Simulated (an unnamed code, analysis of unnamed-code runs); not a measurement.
# Optical absorption band of the F centre in CaF2 (PBE0 with 0.4 exact exchange on PBE structures), part 2 of 2

Subject: F centre in CaF2. Wanted: its optical absorption band, in one set-up (PBE0 with 0.4 exact exchange on PBE structures, 96-site cell, PBE lattice, 420 eV, k: the zone centre alone). The model is a cell of 96 host atoms with 1 F taken out. The excitation energy is a difference of total energies with one electron moved up within one spin channel. The share of exact exchange is raised towards the value that wide-gap hosts need.

unnamed code; PBE0 with 0.4 exact exchange on PBE structures, 96-site cell, PBE lattice, 420 eV, k: the zone centre alone.

So far: The starting structure; Relaxation, charge 0.

## Step 3: Ground state

Both spins' levels are needed to pick the two between which the electron moves, so the ground state is solved with empty bands.

This step: plane-wave PAW DFT, PBE0 form with 0.4 exact exchange; single point of a defect supercell on the structure relaxed with PBE.

File ground/input.yaml:

```yaml
crystal:
  lattice:
    - [11.02087041, 0.0, 0.0]
    - [0.0, 11.02087041, 0.0]
    - [0.0, 0.0, 11.02087041]
  atoms:
    - { symbol: Ca, position: [4.337e-05, 4.337e-05, 4.337e-05] }
    - { symbol: Ca, position: [0.000441324, 0.25004043, 0.25004043] }
[... 3 atom lines left out ...]
    - { symbol: F, position: [0.127552254, 0.375, 0.375] }
    - { symbol: F, position: [0.375, 0.127552254, 0.375] }
    - { symbol: F, position: [0.375, 0.375, 0.127552254] }
[... 6 atom lines left out ...]
    - { symbol: Ca, position: [0.248080091, 0.248080091, 0.501919909] }
[... 3 atom lines left out ...]
    - { symbol: F, position: [0.375, 0.375, 0.622447746] }
[... 6 atom lines left out ...]
    - { symbol: Ca, position: [0.248080091, 0.501919909, 0.248080091] }
[... 3 atom lines left out ...]
    - { symbol: F, position: [0.375, 0.622447746, 0.375] }
[... 15 atom lines left out ...]
    - { symbol: F, position: [0.375532344, 0.625500271, 0.625500271] }
[... 2 atom lines left out ...]
    - { symbol: Ca, position: [0.501919909, 0.248080091, 0.248080091] }
[... 3 atom lines left out ...]
    - { symbol: F, position: [0.622447746, 0.375, 0.375] }
[... 15 atom lines left out ...]
    - { symbol: F, position: [0.625500271, 0.375532344, 0.625500271] }
[... 14 atom lines left out ...]
    - { symbol: Ca, position: [0.501919909, 0.501919909, 0.501919909] }
[... 10 atom lines left out ...]
    - { symbol: F, position: [0.875, 0.875, 0.875] }
basis:
  ecutwfc: 420
  xc_grid: 2
hamiltonian:
  xc: { preset: pbe0, exx: 0.4 }
kpoints:
  mp_grid: { grid: [1, 1, 1] }
magnetization:
  spin_polarized: true
  initial_magnetization: 1
  spin_locking: { lock_magnetization: hard }
scf:
  occupations: { method: fermi_dirac, width: 0.01 }
  max_iter: 120
  n_extra_bands: 30
  lower_state_search: "off"
output:
  forces: true
  eigenvalues: true
checkpoint:
  read: "../relax.run"
  write: "../ground.run"
  compress: false
  write_wavefunctions: true
  write_every: 100000
```

Started as:

```
$ dft run input.yaml --threads 4 --pin off --max-ram 14131MiB --backend cpu --events-out ev --progress --plain --runs-dir out
```

Numbers of over 12 decimals in the logs are rounded to 6 here.

The program printed:

```text
[...]
Warning: the band count 411 (scf.n_extra_bands) hosts the net moment |M| = 1.0000 μB (N_el = 761) but caps the reachable moment at 2·n_bands − N_el = 61.0000 μB, below the 476 bands that the automatic rule leaves for it — a moment growing past the seed, or [...]
Warning: checkpoint.read: hamiltonian.xc differs: saved pbe, current {"exchange":"pbe","correlation":"pbe","exx":{"coeff":0.4,"omega":null}}; the SCF iterates under this deck's functional from the saved state
[...]
Crystal: 95 atoms, lattice volume = 1338.590 Å³
Basis set: ecut = 420 eV, 26145 PW (Γ), exchange–correlation on 150×150×150 points (8 copies of the dense FFT grid, shifted against one another)
Bands: 411, of which v1, the nominal top of the filled ones, is band 381 counted from 1 (380 counted from 0)
Symmetry: 24 space group operations
[...]
k-points: 1
[...]
Fermi energy:    9.088906 (↑ 9.468954, ↓ 5.298150) eV
[...]
--- Forces (eV/Å), atoms counted from 1 ---
  atom   1  Ca     0.00249271     0.00249271     0.00249271
  atom   2  Ca     0.00561048     0.00345877     0.00345877
  [... 3 atoms left out ...]
  atom   6  F     -0.09806829     0.00000000     0.00000000
  atom   7  F     -0.00000000    -0.09806829     0.00000000
  atom   8  F     -0.00000000     0.00000000    -0.09806829
  [... 6 atoms left out ...]
  atom  15  Ca    -0.00009246    -0.00009246     0.00009246
  [... 3 atoms left out ...]
  atom  19  F     -0.00000000    -0.00000000     0.09806829
  [... 6 atoms left out ...]
  atom  26  Ca    -0.00009246     0.00009246    -0.00009246
  [... 3 atoms left out ...]
  atom  30  F     -0.00000000     0.09806829     0.00000000
  [... 18 atoms left out ...]
  atom  49  Ca     0.00009246    -0.00009246    -0.00009246
  [... 3 atoms left out ...]
  atom  53  F      0.09806829     0.00000000     0.00000000
  [... 30 atoms left out ...]
  atom  84  Ca     0.00009246     0.00009246     0.00009246
  [... 11 atoms left out ...]
  max |Σ_I F_I| component: 2.60e-18 eV/Å
--- Band table (eV) ---
[...]
[key lines of the parts left out:]
Magnetization: 1.0000 μB (381.0000 up, 380.0000 down)
Free energy (F): -109316.593572 eV
```

Run time: 17 min. Hardware: 4 threads of Arm Neoverse V2, shared host; peak memory 5.3 GiB.

In the SCF lines HF is the Harris–Foulkes energy and dr2 the Hartree energy of the density residual, in eV; the loop may stop once dr2 is under the threshold and the program's other checks hold. Hψ counts applications of the Hamiltonian.

Read from the output:

| Item | Value |
| --- | --- |
| free energy | -109316.5936 eV |
| total moment | 1 μB |
| integral of the absolute spin density | 1.022 μB |
| spin contamination | 2.68e-4 |

## Step 4: Ground state at the level of the structure

The ground state is solved at the level of the structure too, which shows how far its levels are spread.

This step: plane-wave PAW DFT, PBE; single point of a defect supercell.

ground_geo/input.yaml, as its differences from ground/input.yaml of step 3:

```diff
@@ -36,3 +36,3 @@
 hamiltonian:
-  xc: { preset: pbe0, exx: 0.4 }
+  xc: pbe
 kpoints:
@@ -51,5 +51,6 @@
   eigenvalues: true
+  eigenstates: { localisation: true }
 checkpoint:
   read: "../relax.run"
-  write: "../ground.run"
+  write: "../ground_geo.run"
   compress: false
```

The program printed:

```text
[...]
Crystal: 95 atoms, lattice volume = 1338.590 Å³
Basis set: ecut = 420 eV, 26145 PW (Γ), exchange–correlation on 150×150×150 points (8 copies of the dense FFT grid, shifted against one another)
Bands: 411, of which v1, the nominal top of the filled ones, is band 381 counted from 1 (380 counted from 0)
Symmetry: 24 space group operations
[...]
k-points: 1
[...]
SCF iter   1: F=—  HF=-109261.733422 eV  |F-HF|=—  |Δ(HF+E_count)|=         —  Δρ=5.31e-7 (↑5.31e-7 ↓5.06e-7)  dr2=2.22e-8  dr2_m=1.99e-10  M=1.000 μB ∫|m|=1.009 μB  β_m=0.30  ethr=9.32e-12  ⟨swp⟩=5.0  Hψ=2342  notcnv=0
[...]
SCF iter   2: F=-109261.733422 eV  HF=-109261.733422 eV  |F-HF|=1.91e-8  |Δ(HF+E_count)|=   9.46e-9  Δρ=4.09e-7 (↑4.09e-7 ↓3.68e-7)  dr2=1.46e-8  dr2_m=1.17e-10  M=1.000 μB ∫|m|=1.009 μB  ethr=2.91e-12  ⟨swp⟩=2.5  Hψ=1466  notcnv=0
[...]
--- Forces (eV/Å), atoms counted from 1 ---
  atom   1  Ca     0.00024075     0.00024075     0.00024075
  atom   2  Ca    -0.00567704    -0.00459662    -0.00459662
  [... 3 atoms left out ...]
  atom   6  F      0.00522980     0.00000000     0.00000000
  atom   7  F     -0.00000000     0.00522980    -0.00000000
  atom   8  F     -0.00000000     0.00000000     0.00522980
  [... 6 atoms left out ...]
  atom  15  Ca     0.01067378     0.01067378    -0.01067378
  [... 3 atoms left out ...]
  atom  19  F     -0.00000000     0.00000000    -0.00522980
  [... 6 atoms left out ...]
  atom  26  Ca     0.01067378    -0.01067378     0.01067378
  [... 3 atoms left out ...]
  atom  30  F     -0.00000000    -0.00522980    -0.00000000
  [... 18 atoms left out ...]
  atom  49  Ca    -0.01067378     0.01067378     0.01067378
  [... 3 atoms left out ...]
  atom  53  F     -0.00522980     0.00000000     0.00000000
  [... 30 atoms left out ...]
  atom  84  Ca    -0.01067378    -0.01067378    -0.01067378
  [... 11 atoms left out ...]
  max |Σ_I F_I| component: 6.94e-18 eV/Å
--- Band table (eV) ---
[...]
[key lines of the parts left out:]
SCF converged after 2 iterations
Magnetization: 1.0000 μB (381.0000 up, 380.0000 down)
Free energy (F): -109261.733422 eV
Fermi energy:    9.086890 (↑ 9.455807, ↓ 6.306584) eV
```

The job ended after 19 s (4 threads; peak memory 2.9 GiB).

This step gave:

| Item | Value |
| --- | --- |
| free energy | -109261.7334 eV |
| total moment | 1 μB |
| integral of the absolute spin density | 1.012 μB |
| spin contamination | 4.60e-4 |

From eigenstates.tsv, first k-point; energies on the run's zero. The participation number counts the atoms that a state is spread over, of 95; bands count from 0.

```csv
spin,band,energy (eV),occupation,participation,largest share on,share
down,374,2.930,1.00,49.8,F23,0.03
down,375,2.930,1.00,50.6,F35,0.03
down,376,2.930,1.00,49.2,F23,0.03
down,377,3.005,1.00,60.1,F91,0.02
down,378,3.005,1.00,60.1,F79,0.02
down,379,3.005,1.00,60.0,F29,0.02
down,380,9.597,0.00,19.2,Ca15,0.09
down,381,10.513,0.00,56.3,Ca15,0.05
down,382,11.016,0.00,52.4,Ca49,0.06
down,383,11.016,0.00,53.0,Ca15,0.06
down,384,11.016,0.00,59.0,Ca15,0.05
up,375,2.929,1.00,49.4,F35,0.03
up,376,2.929,1.00,48.8,F33,0.02
up,377,3.004,1.00,59.6,F90,0.02
up,378,3.004,1.00,59.6,F66,0.02
up,379,3.004,1.00,59.5,F17,0.02
up,380,8.576,1.00,10.4,Ca15,0.14
up,381,10.335,0.00,89.4,Ca15,0.02
up,382,10.942,0.00,32.3,Ca84,0.09
up,383,10.942,0.00,32.0,Ca49,0.09
up,384,10.942,0.00,32.4,Ca15,0.09
up,385,11.213,0.00,52.3,Ca37,0.05
```

Under PBE at the zone centre alone, the highest filled state is spin up, spread over 10 of 95 atoms, and the lowest empty one, 1.02 eV above it, is spin down, spread over 19 of 95 atoms.

The atoms' spheres hold 0.21 of the 1 μB, none over 0.03 μB.

## Step 5: Excited state at the ground state's structure

One electron is moved to the upper level and held there by its overlap; at the ground state's structure the energy difference is the vertical absorption.

This step: plane-wave PAW DFT, PBE0 form with 0.4 exact exchange; single point of a defect supercell on the structure relaxed with PBE.

excited/input.yaml, as its differences from ground_geo/input.yaml of step 4:

```diff
@@ -36,3 +36,3 @@
 hamiltonian:
-  xc: pbe
+  xc: { preset: pbe0, exx: 0.4 }
 kpoints:
@@ -44,4 +44,9 @@
 scf:
-  occupations: { method: fermi_dirac, width: 0.01 }
-  max_iter: 120
+  occupations:
+    method: fermi_dirac
+    width: 0.01
+    excite:
+      from: { channel: up, k: 0, band: v1, track: overlap }
+      to: { channel: up, k: 0, band: [c2, c4], track: overlap }
+  max_iter: 150
   n_extra_bands: 30
@@ -50,7 +55,5 @@
   forces: true
-  eigenvalues: true
-  eigenstates: { localisation: true }
 checkpoint:
-  read: "../relax.run"
-  write: "../ground_geo.run"
+  read: "../ground.run"
+  write: "../excited.run"
   compress: false
```

The program printed:

```text
[...]
Warning: checkpoint.read: where the exact-exchange loop starts from the saved orbitals it accepts no state on its first cycle, because this run fills its levels by another recipe than the state's run did (scf.occupations, or the total moment that [...]
[...]
Crystal: 95 atoms, lattice volume = 1338.590 Å³
Basis set: ecut = 420 eV, 26145 PW (Γ), exchange–correlation on 150×150×150 points (8 copies of the dense FFT grid, shifted against one another)
Bands: 411, of which v1, the nominal top of the filled ones, is band 381 counted from 1 (380 counted from 0)
Symmetry: 24 space group operations
[...]
k-points: 1
Excitation: hole v1 ↑ at k 0, (0, 0, 0); particle c2 to c4 ↑ at k 0, (0, 0, 0); 1.000000e0 electrons a cell; the bands as a deck names them, k counted from 0 among the points solved; in brackets its point in fractional reciprocal coordinates
[...]
[... 3 atoms left out ...]
  atom   6  F      0.23877674     0.00000000     0.00000000
  atom   7  F     -0.00000000     0.23877674    -0.00000000
  atom   8  F     -0.00000000     0.00000000     0.23877674
  [... 6 atoms left out ...]
  atom  15  Ca    -0.40728036    -0.40728036     0.40728036
  [... 3 atoms left out ...]
  atom  19  F     -0.00000000     0.00000000    -0.23877674
  [... 6 atoms left out ...]
  atom  26  Ca    -0.40728036     0.40728036    -0.40728036
  [... 3 atoms left out ...]
  atom  30  F     -0.00000000    -0.23877674     0.00000000
  [... 18 atoms left out ...]
  atom  49  Ca     0.40728036    -0.40728036    -0.40728036
  [... 3 atoms left out ...]
  atom  53  F     -0.23877674     0.00000000     0.00000000
  [... 30 atoms left out ...]
  atom  84  Ca     0.40728036     0.40728036     0.40728036
  [... 11 atoms left out ...]
  max |Σ_I F_I| component: 6.32e-16 eV/Å
--- Band table (eV) ---
[...]
guard bands above this table: 26 of the run's 411 bands, where the rule asks 38: the bands that hold charge and the lowest empty level above them stay in the table. [...]
[key lines of the parts left out:]
Converged-ψ floor refinement (derivative, response, wavefunction or occupation consumer): ⟨swp⟩=2.0  Hψ=1585  notcnv=0
Magnetization: 1.0000 μB (381.0000 up, 380.0000 down)
Free energy (F): -109312.859945 eV
Fermi energy:    4.823806 (↑ 5.732621, ↓ 4.821201) eV  (of the remaining states, beside the excitation)
```

Elapsed: 18 min, on 4 threads; peak memory 5.4 GiB.

This step gave:

- free energy: -109312.8599 eV
- total moment: 1 μB
- integral of the absolute spin density: 1.009 μB
- spin contamination: 3.73e-4

## Step 6: Summary of results

| Item | Value |
| --- | --- |
| difference of the two Kohn-Sham levels | 5.22 eV |
| vertical absorption energy | 3.73 eV |
| time of the whole chain | 37 min on 4 threads |

In words: Vertical absorption energy: computed 3.73 eV, measured 3.3 eV; 0.43 eV above the measurement. The measured peak is a vertical transition broadened by phonons. Limits: the structure comes from another functional than the final numbers.

[Logs are printed without paths, hosts, clocks, repeated set-up lines and the standing remarks that a program may print on its own settings, such as how far it seeks lower states.]

[Hosts, paths, dates, database ids (printed as entryN), source tags and the programs' standing remarks are cut or masked in the printed files.]

[For some hosts the program warned that the k-mesh of the response run may be too coarse for force constants and the static dielectric constant; such warnings are not shown here.]
